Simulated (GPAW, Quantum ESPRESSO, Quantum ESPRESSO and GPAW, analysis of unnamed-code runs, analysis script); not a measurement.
**V_Cl in LiCl (Fm-3m): one cell, two programs (Quantum ESPRESSO and GPAW)**

How far apart do two plane-wave programs put the levels and formation energies of V_Cl in LiCl (Fm-3m)? Both take a cell of 54 host atoms with 1 Cl taken out.

Method: two programs on one cell, in Quantum ESPRESSO and GPAW.

## Step 1: The starting structure

The cell holds 53 atoms: 27 Li and 26 Cl. Cell: a = 10.740 Å, b = 10.740 Å, c = 10.740 Å, α = 60.0°, β = 60.0°, γ = 60.0°. It derives from LiCl (space group Fm-3m). Nearest the centre at fractional (0.500, 0.500, 0.500): Li46 at 2.53 Å, Li50 at 2.53 Å, Li34 at 2.53 Å, Li28 at 2.53 Å, Li44 at 2.53 Å, Li32 at 2.53 Å, Cl26 at 3.58 Å, Cl24 at 3.58 Å.

Structure file:

```
CELL_PARAMETERS angstrom
0.00000 7.59468 7.59468
7.59468 0.00000 7.59468
7.59468 7.59468 0.00000
ATOMIC_POSITIONS crystal
Li 0.00000 0.00000 0.00000
Cl 0.16667 0.16667 0.16667
Li 0.00000 0.00000 0.33333
Cl 0.16667 0.16667 0.50000
Li 0.00000 0.00000 0.66667
Cl 0.16667 0.16667 0.83333
Li 0.00000 0.33333 0.00000
Cl 0.16667 0.50000 0.16667
Li 0.00000 0.33333 0.33333
Cl 0.16667 0.50000 0.50000
Li 0.00000 0.33333 0.66667
Cl 0.16667 0.50000 0.83333
Li 0.00000 0.66667 0.00000
Cl 0.16667 0.83333 0.16667
Li 0.00000 0.66667 0.33333
Cl 0.16667 0.83333 0.50000
Li 0.00000 0.66667 0.66667
Cl 0.16667 0.83333 0.83333
Li 0.33333 0.00000 0.00000
Cl 0.50000 0.16667 0.16667
Li 0.33333 0.00000 0.33333
Cl 0.50000 0.16667 0.50000
Li 0.33333 0.00000 0.66667
Cl 0.50000 0.16667 0.83333
Li 0.33333 0.33333 0.00000
Cl 0.50000 0.50000 0.16667
Li 0.33333 0.33333 0.33333
Li 0.33333 0.33333 0.66667
Cl 0.50000 0.50000 0.83333
Li 0.33333 0.66667 0.00000
Cl 0.50000 0.83333 0.16667
Li 0.33333 0.66667 0.33333
Cl 0.50000 0.83333 0.50000
Li 0.33333 0.66667 0.66667
Cl 0.50000 0.83333 0.83333
Li 0.66667 0.00000 0.00000
Cl 0.83333 0.16667 0.16667
Li 0.66667 0.00000 0.33333
Cl 0.83333 0.16667 0.50000
Li 0.66667 0.00000 0.66667
Cl 0.83333 0.16667 0.83333
Li 0.66667 0.33333 0.00000
Cl 0.83333 0.50000 0.16667
Li 0.66667 0.33333 0.33333
Cl 0.83333 0.50000 0.50000
Li 0.66667 0.33333 0.66667
Cl 0.83333 0.50000 0.83333
Li 0.66667 0.66667 0.00000
Cl 0.83333 0.83333 0.16667
Li 0.66667 0.66667 0.33333
Cl 0.83333 0.83333 0.50000
Li 0.66667 0.66667 0.66667
Cl 0.83333 0.83333 0.83333
```

The host's dielectric constants go in as inputs: 3.07 for the electrons alone, 11.74 with the ions, from a response run on this crystal (DFPT, PBEsol, ph.x of Quantum ESPRESSO) at that run's own cell.

The cell's shortest repeat is 10.7 Å.

## Step 2: Quantum ESPRESSO: the charge states

Each charge needs its own total energy at its own relaxed structure. The first state starts from small random displacements of the atoms near the defect, and the others from the structure of a charge already relaxed. A uniform background keeps charged cells neutral.

Method: Quantum ESPRESSO plane-wave DFT, PBEsol, GBRV 1.5 PBEsol potentials. One state in full; the table below says how the others differ.

Contents of pw.in:

```
&CONTROL
  calculation = 'relax'
  prefix = 'pwscf'
  outdir = './tmp'
  pseudo_dir = './pseudo'
  tprnfor = .true.
  disk_io = 'low'
  nstep = 70
  forc_conv_thr = 0.00078
  etot_conv_thr = 0.0001
/
&SYSTEM
  ibrav = 0
  nat = 53
  ntyp = 2
  ecutwfc = 40
  ecutrho = 324
  nbnd = 136
  occupations = 'fixed'
  tot_charge = -1
  nosym = .true.
/
&ELECTRONS
  conv_thr = 5d-08
  electron_maxstep = 100
  mixing_beta = 0.5
/
&IONS
  ion_dynamics = 'bfgs'
/
ATOMIC_SPECIES
Li     6.9400 li_pbesol_v1.4.uspp.F.UPF
Cl    35.4500 cl_pbesol_v1.4.uspp.F.UPF
CELL_PARAMETERS angstrom
   0.0000000000    7.5946750278    7.5946750278
   7.5946750278    0.0000000000    7.5946750278
   7.5946750278    7.5946750278    0.0000000000
ATOMIC_POSITIONS crystal
Li     0.0000000000    0.0000000000    0.0000000000
Cl     0.1666666667    0.1666666667    0.1666666667
[... 13 atom lines left out ...]
Cl     0.1683201779    0.8317871849    0.5043174069
[... 5 atom lines left out ...]
Cl     0.5055031425    0.1659851675    0.4968927146
[... 1 atom line left out ...]
Cl     0.5055033345    0.1661593013    0.8312349107
[... 1 atom line left out ...]
Cl     0.4959189489    0.4976913319    0.1705485786
[... 1 atom line left out ...]
Li     0.3298165255    0.3327606208    0.6653733706
Cl     0.4978147699    0.5038713719    0.8291616759
[... 2 atom lines left out ...]
Li     0.3303415304    0.6641512606    0.3386266658
[... 1 atom line left out ...]
Li     0.3368221507    0.6676568545    0.6612522466
[... 9 atom lines left out ...]
Li     0.6664364027    0.3321850688    0.3385514805
Cl     0.8306992588    0.4989072459    0.4981040142
Li     0.6711828249    0.3350107921    0.6642602443
[... 3 atom lines left out ...]
Li     0.6680542376    0.6677206310    0.3277924660
[... 2 atom lines left out ...]
Cl     0.8333333333    0.8333333333    0.8333333333
K_POINTS crystal
1
0.25 0.25 0.25 1.0
```

Contents of pp_potential.in:

```
&INPUTPP
  prefix = 'pwscf'
  outdir = './tmp'
  filplot = 'potential.dat'
  plot_num = 11
/
&PLOT
  nfile = 1
  filepp(1) = 'potential.dat'
  iflag = 3
  output_format = 6
  fileout = 'potential.cube'
/
```

Command:

```
> OMP_NUM_THREADS=1 mpirun -n 4 pw.x -in pw.in > pw.out
> OMP_NUM_THREADS=1 mpirun -n 4 pp.x -in pp_potential.in > pp_potential.out
```

Output:

```text
[shortened: banners, details of potentials and solvers, and blank lines are left out]
     bravais-lattice index     =            0
     lattice parameter (alat)  =      20.2966  a.u.
     unit-cell volume          =    5912.2690 (a.u.)^3
     number of atoms/cell      =           53
     number of atomic types    =            2
     number of electrons       =       264.00
     number of Kohn-Sham states=          136
     kinetic-energy cutoff     =      40.0000  Ry
     charge density cutoff     =     324.0000  Ry
     scf convergence threshold =      5.0E-08
     mixing beta               =       0.5000
     number of iterations used =            8  plain     mixing
     energy convergence thresh.=      1.0E-04
     force convergence thresh. =      7.8E-04
     Exchange-correlation= SLA  PW   PSX  PSC
                           (   1   4  10   8   0   0   0)
     nstep                     =           70
     crystal axes: (cart. coord. in units of alat)
               a(1) = (   0.000000   0.707107   0.707107 )
[...]
total energy              =   -1257.73492304 Ry
     estimated scf accuracy    <          8.6E-09 Ry
     iteration #  7     ecut=    40.00 Ry     beta= 0.50
[...]
k = 0.1768 0.1768 0.1768 ( 25296 PWs)   bands (ev):
   -41.1835 -41.1817 -41.1810 -41.1791 -41.1751 -41.1746 -41.1732 -41.1724
[...]
highest occupied, lowest unoccupied level (ev):     5.9146    8.3082
!    total energy              =   -1257.73492304 Ry
     estimated scf accuracy    <          2.7E-10 Ry
[...]
convergence has been achieved in   7 iterations
     Forces acting on atoms (cartesian axes, Ry/au):
     atom    1 type  1   force =    -0.00008547   -0.00016023   -0.00007002
[...]
Total force =     0.002030     Total SCF correction =     0.000048
[...]
bfgs converged in  18 scf cycles and  17 bfgs steps
[...]
End of BFGS Geometry Optimization
     Final energy             =   -1257.7349230423 Ry
[...]
ATOMIC_POSITIONS (crystal)
Li               0.0004587216       -0.0000649376        0.0002066499
[...]
JOB DONE.
```

The job ended after 18 min (4 MPI ranks of Arm Neoverse V2, shared host; peak memory 2.9 GiB; 72 min of CPU time).

The runs, on 4 MPI ranks of Arm Neoverse V2, shared host:

```csv
charge,moment held (μB),k-points,occupations,outcome,force calls,largest force component (eV/Å),time
−1,no spin,"one point at (¼, ¼, ¼)",fixed,converged,18,0.0093,18 min
+1,no spin,"one point at (¼, ¼, ¼)",fixed,converged,17,0.019,17 min
0,1,"one point at (¼, ¼, ¼)",fixed,converged,17,0.019,34 min
```

## Step 3: GPAW: the charge states

Each charge needs its own total energy at its own relaxed structure. GPAW starts from the structures that Quantum ESPRESSO relaxed in the same cell. A uniform background keeps charged cells neutral.

Method: GPAW plane-wave PAW DFT, PBEsol. One state in full; the table below says how the others differ.

Contents of run.py:

```python
import numpy as np
from ase.io import read, write
from ase.parallel import parprint, world
from gpaw import GPAW, PW
from gpaw import setup_paths
from ase.optimize import BFGS

setup_paths.insert(0, '.')
atoms = read('POSCAR')
calc = GPAW(mode=PW(550),
            xc='PBEsol',
            kpts=[[0.25, 0.25, 0.25]],
            charge=-1,
            occupations={'name': 'fermi-dirac', 'width': 0.001},
            nbands=113,
            convergence={'density': 1e-05, 'forces': 0.001},
            maxiter=150,
            symmetry='off',
            txt='gpaw.txt')
atoms.calc = calc
opt = BFGS(atoms, trajectory='relax.traj', logfile='-')
done = opt.run(fmax=0.02, steps=80)
parprint('Converged:', done)
energy = atoms.get_potential_energy()
forces = atoms.get_forces()
parprint(f'Energy: {energy:.6f} eV, largest force {np.linalg.norm(forces, axis=1).max():.4f} eV/A')
calc.write('gs.gpw')
write('final.xyz', atoms)
for s in range(calc.get_number_of_spins()):
    parprint('Levels (eV), spin', s, calc.get_eigenvalues(kpt=0, spin=s)[-16:].round(3))
field = calc.get_electrostatic_potential()
if world.rank == 0:
    np.save('potential.npy', field)
field = calc.get_pseudo_density()
if world.rank == 0:
    np.save('density.npy', field)
```

Contents of POSCAR:

```
Li Cl Li Cl Li Cl Li Cl Li Cl Li Cl Li Cl Li Cl Li Cl Li Cl Li Cl Li Cl Li Cl Li Cl Li Cl Li Cl Li Cl Li Cl Li Cl Li Cl Li Cl Li Cl Li Cl Li Cl Li Cl Li Cl
 1.0000000000000000
    -0.0000000000000000    7.5946750279111148    7.5946750279111148
     7.5946750279111148   -0.0000000000000000    7.5946750279111148
     7.5946750279111148    7.5946750279111148   -0.0000000000000000
 Li  Cl  Li  Cl  Li  Cl  Li  Cl  Li  Cl  Li  Cl  Li  Cl  Li  Cl  Li  Cl  Li  Cl  Li  Cl  Li  Cl  Li  Cl  Li  Cl  Li  Cl  Li  Cl  Li  Cl  Li  Cl  Li  Cl  Li  Cl  Li  Cl  Li  Cl  Li  Cl  Li  Cl  Li  Cl  Li  Cl 
   1   1   1   1   1   1   1   1   1   1   1   1   1   1   1   1   1   1   1   1   1   1   1   1   1   1   2   1   1   1   1   1   1   1   1   1   1   1   1   1   1   1   1   1   1   1   1   1   1   1   1   1
Direct
  0.0004587215978145 -0.0000649376160519  0.0002066499022313
  0.1672886820816480  0.1670462450091594  0.1667442815615528
[... 9 atom lines left out ...]
  0.1657791115666356  0.4999771832425594  0.8342137054583647
[... 3 atom lines left out ...]
  0.1659108905375711  0.8339489925780140  0.5000859657848263
[... 7 atom lines left out ...]
  0.5002744879728005  0.1655136638827601  0.8341913433751809
[... 1 atom line left out ...]
  0.4997627616719788  0.4997654233404640  0.1657369919396706
[... 1 atom line left out ...]
  0.3544923030390393  0.3536618068718760  0.6458926006833219
[... 2 atom lines left out ...]
  0.5001240547764191  0.8343953999127830  0.1654895400626868
  0.3547972856826193  0.6444184217443335  0.3554567393197970
[... 1 atom line left out ...]
  0.3566778062876365  0.6441778607062663  0.6435975214006759
[... 4 atom lines left out ...]
  0.8344757620303239  0.1654483480399908  0.5001821458690369
[... 4 atom lines left out ...]
  0.6444710222712696  0.3554249535628921  0.3559923854937572
[... 1 atom line left out ...]
  0.6455666482111558  0.3549408120107324  0.6450428107345987
[... 3 atom lines left out ...]
  0.6458433632612638  0.6458358885837353  0.3536408508912964
[... 2 atom lines left out ...]
  0.8332427518827559  0.8328909891405145  0.8329780975103376
```

Command:

```
> gpaw-setup -f PBEsol Cl Li
> OMP_NUM_THREADS=1 mpirun -n 4 gpaw python run.py > stdout
```

Output:

```text
[shortened: banners, details of potentials and solvers, and blank lines are left out]
Input parameters:
  mode=PW(ecut=550.0),
  charge=-1,
  convergence={'density': 1e-05, 'forces': 0.001},
  kpts=KPoints(kpts=array([[0.25, 0.25, 0.25]])),
  maxiter=150,
  nbands=113,
  occupations=Occupations(name='fermi-dirac', width=0.001),
  symmetry=Symmetry(point_group=False, time_reversal=False),
  xc=XC(name='PBEsol')
Atoms  # Å, Bohr magnetons
|    | symbol |         x |         y |         z |    initial magnetic moments |
|  0 |     Li |  0.001076 |  0.005053 |  0.002991 | ( 0.0000,  0.0000,  0.0000) |
[...]
Unit cell  # Å
| periodic |         x |         y |         z |   lengths |    angles |
|      yes | -0.000000 |  7.594675 |  7.594675 | 10.740492 | 60.000000 |
|      yes |  7.594675 | -0.000000 |  7.594675 | 10.740492 | 60.000000 |
|      yes |  7.594675 |  7.594675 | -0.000000 | 10.740492 | 60.000000 |
[...]
|iter:   1| | -193.169053 | -0.71 |       |      |
|iter:   2| | -193.142436 | -2.10 | -1.34 |      |
|iter:   3| | -192.911627 | -2.20 | -1.36 |      |
|iter:   4| | -192.900710 | -2.59 | -1.80 |      |
[...]
|iter:   9| | -192.905421c| -7.95c| -4.35 |      |
|iter:  10| | -192.905421c| -8.20c| -4.79 |      |
|iter:  11| | -192.905421c| -8.81c| -5.62c|      |
|iter:  12| | -192.905421c| -9.46c| -6.04c|-3.85c|
Converged in 12 steps
[...]
Energy contributions relative to reference atoms: (reference = -331366.677498)
Energy contributions:
  Kinetic:         233.868514
  Coulomb:        -226.314558
  Zero:              0.738951
  External:          0.000000
  Xc:             -201.198328
  Entropy:          -0.000000
[...]
Free energy:    -192.905421
  Extrapolated:   -192.905421
[...]
Fermi level: 5.647
[...]
| band index |      eig [eV] | occ [0-2] |
|          0 |       -12.700 |     2.000 |
[...]
Gap: 2.386 eV
[...]
Forces  # eV/Ang
|        x |        y |        z |
| -0.00226 | -0.00429 | -0.00186 |  # Li   0
[key lines of the parts left out:]
dipole moment: (-7.673829, -42.462842, -16.267771)  # |e|*Ang
```

The runs, on 4 MPI ranks of Arm Neoverse V2, shared host:

```csv
charge,moment held (μB),k-points,occupations,outcome,force calls,largest force component (eV/Å)
−1,no spin,"one point at (¼, ¼, ¼)",0.001 eV wide,converged,1,0.010
+1,no spin,"one point at (¼, ¼, ¼)",0.001 eV wide,converged,4,0.015
0,1,"one point at (¼, ¼, ¼)",0.001 eV wide,converged,1,0.014
```

## Step 4: Corrections

A charged cell interacts with its periodic copies and the background. The energy of a point charge, screened by the host's static dielectric constant, removes the leading part. The potential at far atoms (Gaussian weight of 0.7 Å), less the host's and less the model's, gives a shift, which enters times the charge. Each program has its own host run, band edges and elemental references.

Quantum ESPRESSO, by state, in eV:

```csv
charge,moment (μB),"energy over the host, electrons at the valence top",point-charge term,shift at far sites,its spread,correction
−1,0,460.466,0.185,-0.231,0.039,0.416
+1,0,451.804,0.185,-0.215,0.042,-0.030
0,1,456.088,0.000,-0.225,0.004,0.000
```

GPAW, by state, in eV:

```csv
charge,moment (μB),"energy over the host, electrons at the valence top",point-charge term,shift at far sites,its spread,correction
−1,0,10.690,0.185,-0.210,0.038,0.395
+1,0,2.000,0.185,-0.193,0.038,-0.008
0,1,6.293,0.000,-0.203,0.004,0.000
```

## Step 5: Side by side

Gap and levels in eV, each from its own valence top; in brackets without the correction:

```csv
program,gap,(+1/0),(0/−1)
Quantum ESPRESSO,6.351,4.314 (4.284),4.794 (4.378)
GPAW,6.351,4.301 (4.293),4.792 (4.397)
```

Formation energies in eV, Fermi level at the valence top, the exchanged atoms taken from or given to their elements:

```csv
charge,Quantum ESPRESSO,GPAW,difference
+1,0.111,0.129,0.018
0,4.425,4.430,0.005
−1,9.220,9.222,0.002
```

## Step 6: Results

| Property | Result |
| --- | --- |
| difference in the gap | 0.000 eV |
| largest difference in a level | 0.013 eV |
| largest difference in a formation energy | 0.018 eV |

What this shows: The corrected levels differ by at most 0.013 eV, at (+1/0), the gaps by 0.000 eV and the formation energies by 0.018 eV. Quantum ESPRESSO gives (+1/0) at 4.31 and (0/−1) at 4.79 eV above the valence top, in a gap of 6.35 eV (charges −1 to +1 were run). GPAW gives (+1/0) at 4.30 and (0/−1) at 4.79 eV above the valence top, in a gap of 6.35 eV (charges −1 to +1 were run). From the first structures the second relaxations gained at most 0.001 eV. The remarks that follow take the numbers of Quantum ESPRESSO. At this k-point the host supercell misses the unit cell's energy on a dense mesh by 0.016 eV an atom, so the levels may move on a mesh. Under Li-rich conditions the lowest formation energy of the charges run is negative for Fermi levels from 0.00 to 3.66 eV and from 5.45 to 6.35 eV. The elemental reference is the Cl2 molecule, taken at 0 K, with no correction of the binding and no zero-point energy. Core time for the states listed: 4.6 h with Quantum ESPRESSO, the first from displaced ideal sites and the others chained to it, on shared hosts. Agreement tests the programs, not the model: both share the functional, the cell, the sampling and the correction. Limits: one k-point off the zone centre stands for the whole zone; PBEsol makes the gap too small and tends to spread out bound carriers.

[Logs are printed without paths, hosts, clocks, repeated set-up lines and the standing remarks that a program may print on its own settings, such as how far it seeks lower states.]

[Hosts, paths, dates, database ids (printed as entryN), source tags and the programs' standing remarks are cut or masked in the printed files.]

[Where a table of states has a column of steps, it counts the stored structures, which are thinned; the runs took as many ionic steps or more.]

[For some hosts the program warned that the k-mesh of the response run may be too coarse for force constants and the static dielectric constant; such warnings are not shown here.]

[This study's Quantum ESPRESSO runs used version 7.5.]
